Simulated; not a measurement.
# V_Rb (+1) in a 36-atom cell of Rb2Ni3S4 (Fmmm), part 4 of 4

One charge state (+1) of a vacancy in Rb2Ni3S4 (Fmmm), run in a cell of 36 host atoms with 1 Rb taken out.

Plane-wave PAW DFT, PBEsol; relaxation and single points of a defect supercell at fixed charge in a uniform background.

So far. Step 4 (Single point): Under PBEsol at the zone centre alone, the highest filled state is spin down, spread over 12 of 35 atoms, and the lowest empty one, 0.11 eV above it, is spin down, spread over 20 of 35 atoms.

**6. One more run at this charge**

Level of this step: plane-wave PAW DFT, PBEsol; relaxation of a defect supercell at fixed charge, one choice changed.

The first relaxation is repeated from undisplaced atoms, with a change in its input.

File qp1_M2.try1/input.yaml:

```yaml
crystal:
  lattice:
    - [2.90478861, 4.92638662, 0.0]
    - [2.90478861, -4.92638662, 0.0]
    - [-2.90478861, 0.0, -6.80468821]
  atoms:
    - { symbol: Rb, position: [0.34094938, 0.34094938, 0.68189876] }
    - { symbol: Rb, position: [0.65905062, 0.65905062, 0.31810124] }
    - { symbol: Ni, position: [0.0, 0.0, 0.0] }
    - { symbol: Ni, position: [0.5, 0.0, 0.0] }
    - { symbol: Ni, position: [0.0, 0.5, 0.0] }
    - { symbol: S, position: [0.27206653, 0.93666548, 0.20873202] }
    - { symbol: S, position: [0.06333452, 0.72793347, 0.79126798] }
    - { symbol: S, position: [0.93666548, 0.27206653, 0.20873202] }
    - { symbol: S, position: [0.72793347, 0.06333452, 0.79126798] }
  supercell: [2, 2, 1]
  defects: [{ vacancy: 1 }]
total_charge: 1
basis:
  ecutwfc: 420
  xc_grid: 2
hamiltonian:
  xc: pbesol
kpoints:
  mp_grid: { grid: [1, 1, 1] }
magnetization:
  spin_polarized: true
  initial_magnetization: 2
  spin_locking: { lock_magnetization: hard }
scf:
  occupations: { method: fermi_dirac, width: 0.01 }
  max_iter: 100
output:
  forces: true
  charged_corrections:
    epsilon: [8.51, 8.48, 4.74]
    static_epsilon: [11.03, 10.99, 8.53]
    defect_position: [0.331068, 0.331068, 0.32427]
relax:
  f_tol: 0.01
  max_steps: 40
  escape_saddle: false
```

Launch:

```sh
> dft run input.yaml --threads 4 --pin off --max-ram 6594MiB --backend cpu --events-out ev --progress --plain --runs-dir out
```

Numbers of over 12 decimals in the logs are rounded to 6 here.

Output:

```text
[...]
Crystal: 35 atoms, lattice volume = 779.007 Å³
Basis set: ecut = 420 eV, 15247 PW (Γ), exchange–correlation on 160×160×100 points (8 copies of the dense FFT grid, shifted against one another)
Bands: 226, of which v1, the nominal top of the filled ones, is band 187 counted from 1 (186 counted from 0)
Symmetry: 2 space group operations
[...]
k-points: 1
[...]
Starting moments: Σ|m| = 2 μB on 35 of 35 sites
[...]
SCF iter   1: F=—  HF=-106340.236321 eV  |F-HF|=—  |Δ(HF+E_count)|=         —  Δρ=4.16e-2 (↑4.16e-2 ↓3.59e-2)  dr2=4.48e1  dr2_m=2.71e-1  M=2.000 μB ∫|m|=2.038 μB  β_m=0.30  ethr=3.10e-3  ⟨swp⟩=6.0  Hψ=1716  notcnv=0  defer=27
[...]
SCF iter  27: F=-106368.506765 eV  HF=-106368.506765 eV  |F-HF|=1.06e-8  |Δ(HF+E_count)|=   1.38e-8  Δρ=1.13e-6 (↑3.20e-7 ↓1.13e-6)  dr2=1.47e-8  dr2_m=2.09e-9  M=2.000 μB ∫|m|=2.173 μB  ethr=8.09e-11  ⟨swp⟩=2.0  Hψ=821  notcnv=0
SCF 1 converged in 27 iterations: F = -106368.506765 eV  dr2 = 1.47e-8
[...]
relax step   1: F+E_penalty+E_count = -106368.50676482 eV  Δ(F+E_penalty+E_count) = +0.000e0 eV  max|allowed force component| = 2.458e-1 eV/Å  Δτ_max = 0.0000 Å  (27 SCF iters, dr2 threshold 2.50e-6 eV, accepted)
[...]
relax step   2: F+E_penalty+E_count = -106368.58511712 eV  Δ(F+E_penalty+E_count) = -7.835e-2 eV  max|allowed force component| = 2.130e-1 eV/Å  Δτ_max = 0.1212 Å  (25 SCF iters, dr2 threshold 3.78e-6 eV, accepted)
[...]
relax step   5: F+E_penalty+E_count = -106368.72020260 eV  Δ(F+E_penalty+E_count) = -9.542e-3 eV  max|allowed force component| = 6.984e-2 eV/Å  Δτ_max = 0.0379 Å  (8 SCF iters, dr2 threshold 2.12e-5 eV, accepted)
[...]
relax step   7: F+E_penalty+E_count = -106368.72313802 eV  Δ(F+E_penalty+E_count) = -4.133e-4 eV  max|allowed force component| = 4.607e-3 eV/Å  Δτ_max = 0.0087 Å  (11 SCF iters, accepted)
[...]
SCF converged after 11 iterations
[...]
Magnetization: 2.0000 μB (188.0000 up, 186.0000 down)
Absolute magnetization: 2.2114 μB (∫|ρ↑−ρ↓|, with the PAW one-centre terms)
[...]
Per-site moments (μB) at R_I (Å): [(0.000568268, 1.361379), (0.212791, 0.895561), (0.103961, 0.897662), [... 32 left out ...]
Free energy (F): -106368.723138 eV
[...]
Internal energy: -106368.722179 eV  (E = F + TS)
E sigma→0 (E₀):  -106368.722659 eV
Entropy (-TS):   -0.000959 eV (-0.027 meV/atom)
Fermi energy:    6.851645 (↑ 7.347024, ↓ 6.851430) eV
[...]
--- Forces (eV/Å), atoms counted from 1 ---
  atom   1  Rb    -0.00401319    -0.00000000    -0.00417381
  atom   2  Ni     0.00160289     0.00000000     0.00114214
  atom   3  Ni    -0.00044272    -0.00460728     0.00364025
  atom   4  Ni    -0.00044272     0.00460728     0.00364025
  atom   5  S      0.00007558    -0.00410924    -0.00144732
  atom   6  S     -0.00005032    -0.00239686     0.00067828
  atom   7  S      0.00007558     0.00410924    -0.00144732
  atom   8  S     -0.00005032     0.00239686     0.00067828
[...]
atom  32  S     -0.00032942    -0.00050204     0.00319655
  atom  33  S      0.00010464    -0.00021937    -0.00309728
  atom  34  S     -0.00032942     0.00050204     0.00319655
  atom  35  S      0.00010464     0.00021937    -0.00309728
  max |Σ_I F_I| component: 1.71e-5 eV/Å
[...]
--- Band table (eV) ---
[...]
--- Relaxed structure (7 steps of the walk, 7 accepted, 0 SCFs on fresh bases) ---
  F+E_penalty+E_count = -106368.72313802 eV   max|allowed force component| = 4.607e-3 eV/Å
  atoms:
    - { symbol: Rb, position: [0.182675, 0.182675, 0.662599] }
    - { symbol: Ni, position: [-0.013220, -0.013220, -0.002178] }
    - { symbol: Ni, position: [0.249275, -0.002983, -0.000179] }
    - { symbol: Ni, position: [-0.002983, 0.249275, -0.000179] }
    - { symbol: S, position: [0.135286, 0.466853, 0.211052] }
    - { symbol: S, position: [0.032432, 0.364161, 0.792014] }
    - { symbol: S, position: [0.466853, 0.135286, 0.211052] }
    - { symbol: S, position: [0.364161, 0.032432, 0.792014] }
    - { symbol: Rb, position: [0.171476, 0.669566, 0.681263] }
    - { symbol: Rb, position: [0.330045, 0.831310, 0.321296] }
    - { symbol: Ni, position: [0.002105, 0.501172, 0.001516] }
    - { symbol: Ni, position: [0.250362, 0.504667, 0.004783] }
    - { symbol: Ni, position: [-0.007205, 0.751931, -0.001555] }
    - { symbol: S, position: [0.134976, 0.968964, 0.206435] }
    - { symbol: S, position: [0.031100, 0.864808, 0.789195] }
    - { symbol: S, position: [0.468267, 0.636430, 0.211189] }
    - { symbol: S, position: [0.365022, 0.533096, 0.797722] }
    - { symbol: Rb, position: [0.669566, 0.171476, 0.681263] }
    - { symbol: Rb, position: [0.831310, 0.330045, 0.321296] }
    - { symbol: Ni, position: [0.501172, 0.002105, 0.001516] }
    - { symbol: Ni, position: [0.751931, -0.007205, -0.001555] }
    - { symbol: Ni, position: [0.504667, 0.250362, 0.004783] }
[...]
- { symbol: Rb, position: [0.639801, 0.639801, 0.644380] }
    - { symbol: Rb, position: [0.833461, 0.833461, 0.331148] }
    - { symbol: Ni, position: [0.512605, 0.512605, 0.005479] }
    - { symbol: Ni, position: [0.750137, 0.508040, 0.003752] }
    - { symbol: Ni, position: [0.508040, 0.750137, 0.003752] }
    - { symbol: S, position: [0.638154, 0.970188, 0.208617] }
    - { symbol: S, position: [0.531907, 0.863611, 0.793135] }
    - { symbol: S, position: [0.970188, 0.638154, 0.208617] }
    - { symbol: S, position: [0.863611, 0.531907, 0.793135] }
```

Run time: 1.7 min. Hardware: 4 threads of Arm Neoverse V2, shared host; peak memory 1.3 GiB; 6.7 min of CPU time.

The change under test: symmetric start. Keys that steer the run, such as step limits, occupations and the start, can differ too, as the input shows.

Step by step:

| step | energy less that of the first step (eV) | largest force component (eV/Å) |
| --- | --- | --- |
| 1 | 0.0000 | 0.2458 |
| 2 | -0.0784 | 0.2130 |
| 3 | -0.1850 | 0.1862 |
| 4 | -0.2039 | 0.1663 |
| 5 | -0.2134 | 0.0698 |
| 6 | -0.2160 | 0.0197 |
| 7 | -0.2164 | 0.0046 |

Forces are held to the 2 operations that the run works with; a distortion that breaks them can't arise in this run.

The atoms that moved most (Å):

| atom | dx | dy | dz | length |
| --- | --- | --- | --- | --- |
| Rb27 | -0.247 | 0.000 | 0.255 | 0.356 |
| Rb1 | 0.198 | 0.000 | 0.131 | 0.237 |
| Ni2 | -0.147 | 0.000 | 0.015 | 0.148 |
| Ni29 | 0.131 | 0.000 | -0.037 | 0.136 |
| Ni13 | -0.026 | -0.090 | 0.011 | 0.094 |
| Ni21 | -0.026 | 0.090 | 0.011 | 0.094 |
| Ni30 | 0.037 | -0.078 | -0.026 | 0.090 |
| Ni31 | 0.037 | 0.078 | -0.026 | 0.090 |

Final coordinates:

```xyz
35
Lattice="5.8096 9.8528 0.0000 5.8096 -9.8528 0.0000 -2.9048 0.0000 -6.8047" Properties=species:S:1:pos:R:3 pbc="T T T"
Rb    0.1978    0.0000   -4.5088
Ni   -0.1473    0.0000    0.0148
Ni    1.4314    2.4854    0.0012
Ni    1.4314   -2.4854    0.0012
S     2.8851   -3.2669   -1.4361
S     0.0034   -3.2685   -5.3894
S     2.8851    3.2669   -1.4361
S     0.0034    3.2685   -5.3894
Rb    2.9072   -4.9076   -4.6358
Rb    5.8137   -4.9388   -2.1863
Ni    2.9194   -4.9172   -0.0103
Ni    4.3725   -2.5056   -0.0325
Ni    4.3311   -7.4796    0.0106
S     5.8138   -8.2171   -1.4047
S     2.9124   -8.2143   -5.3702
S     5.8044   -1.6569   -1.4371
S     2.9005   -1.6560   -5.4283
Rb    2.9072    4.9076   -4.6358
Rb    5.8137    4.9388   -2.1863
Ni    2.9194    4.9172   -0.0103
Ni    4.3311    7.4796    0.0106
Ni    4.3725    2.5056   -0.0325
S     5.8044    1.6569   -1.4371
S     2.9005    1.6560   -5.4283
S     5.8138    8.2171   -1.4047
S     2.9124    8.2143   -5.3702
Rb    5.5622    0.0000   -4.3848
Rb    8.7222    0.0000   -2.2534
Ni    5.9401    0.0000   -0.0373
Ni    7.2986    2.3853   -0.0255
Ni    7.2986   -2.3853   -0.0255
S     8.7378   -3.2715   -1.4196
S     5.8035   -3.2682   -5.3970
S     8.7378    3.2715   -1.4196
S     5.8035    3.2682   -5.3970
```

With the change (symmetric start) the relaxation ends 0.003 eV above the first, level with it.

From the caveats of place-levels on the PBEsol run of this state at the zone centre alone, each cut to its opening words:

- charge +1 (2 μB): how wide its charge is, is not read beside other atoms or cores, and a band state would take no correction
- charge +1 (2 μB): its only k-point is the zone centre, where a defect's energies can be off by tenths of an eV or more
- charge +1 (2 μB): its alignment with the host at atomic sites is doubtful: the mean over the far sites moves by +0.0836 eV from their farther parts to their nearer, more than [...]
- charge +1 (2 μB): its displacements don't fall off away from the defect: farther atoms stand 0.093 Å off the host's places
- charge +1 (2 μB): flagged: stability check not made

The relaxation ends 6.2 meV an atom lower, with a largest force component of 0.0046 eV/Å.

**7. Results**

```yaml
charge: +1
total_moment: 2.00 μB, locked in the input
energy_gained_in_the_first_finished_relaxation_of_this_state_as_set_up: 0.58 eV, from the randomly displaced start
largest_displacement_from_the_ideal_sites: 0.35 Å
atoms_nearest_to_the_centre: S 3.34, S 3.36, S 3.41, S 3.41, S 3.42, S 3.43, Rb 3.46 Å
highest_filled_state_at_the_first_k_point: spin down, spread over 12 of 35 atoms
lowest_empty_state_at_the_first_k_point: 0.11 eV above it, spin down, spread over 20 of 35 atoms
largest_moment_in_an_atom_s_sphere: 0.20 μB on Ni2; 1 other comes within a tenth of that
```

At charge +1 the cell relaxes by 0.58 eV from its start (a figure that depends in part on that start) in its first finished relaxation; after the last one (PBEsol) atoms stand up to 0.35 Å from the ideal sites; at the first k-point the highest filled state is spread over 12 of 35 atoms and the lowest empty one lies 0.11 eV above it. place-levels (PBEsol) holds charge +1 at 0 μB (lowest) and 2 μB (0.00 eV over the lowest), and puts (+1/0) at -0.03 eV (with band filling) above the valence top, with a gap of 0.69 eV. The energy fell by 0.581 eV from the randomly displaced start; against the sites as typed, Rb27 ends farthest off, by 0.35 Å, once the mean shift is taken out. Under PBEsol the spin or a carrier reads as spread out; as far as it is, those hyperfine couplings shrink as the cell grows and aren't those of a centre alone. With the change (symmetric start) the relaxation ends 0.003 eV above the first, level with it. Fixed occupations did not converge here, and a width of 0.01 eV did. Limits: sampling at the zone centre alone can move energies of charged and open-shell states by tenths of an eV or more in cells of this size; the images are only 7.4 Å apart; PBEsol makes the gap too small and tends to spread out bound carriers.

[Logs are printed without paths, hosts, clocks, repeated set-up lines and the standing remarks that a program may print on its own settings, such as how far it seeks lower states.]

[Hosts, paths, dates, database ids (printed as entryN), source tags and the programs' standing remarks are cut or masked in the printed files.]

[A defect's name tells the site on which it was built; relaxed atoms can leave that site.]

[For some hosts the program warned that the k-mesh of the response run may be too coarse for force constants and the static dielectric constant; such warnings are not shown here.]
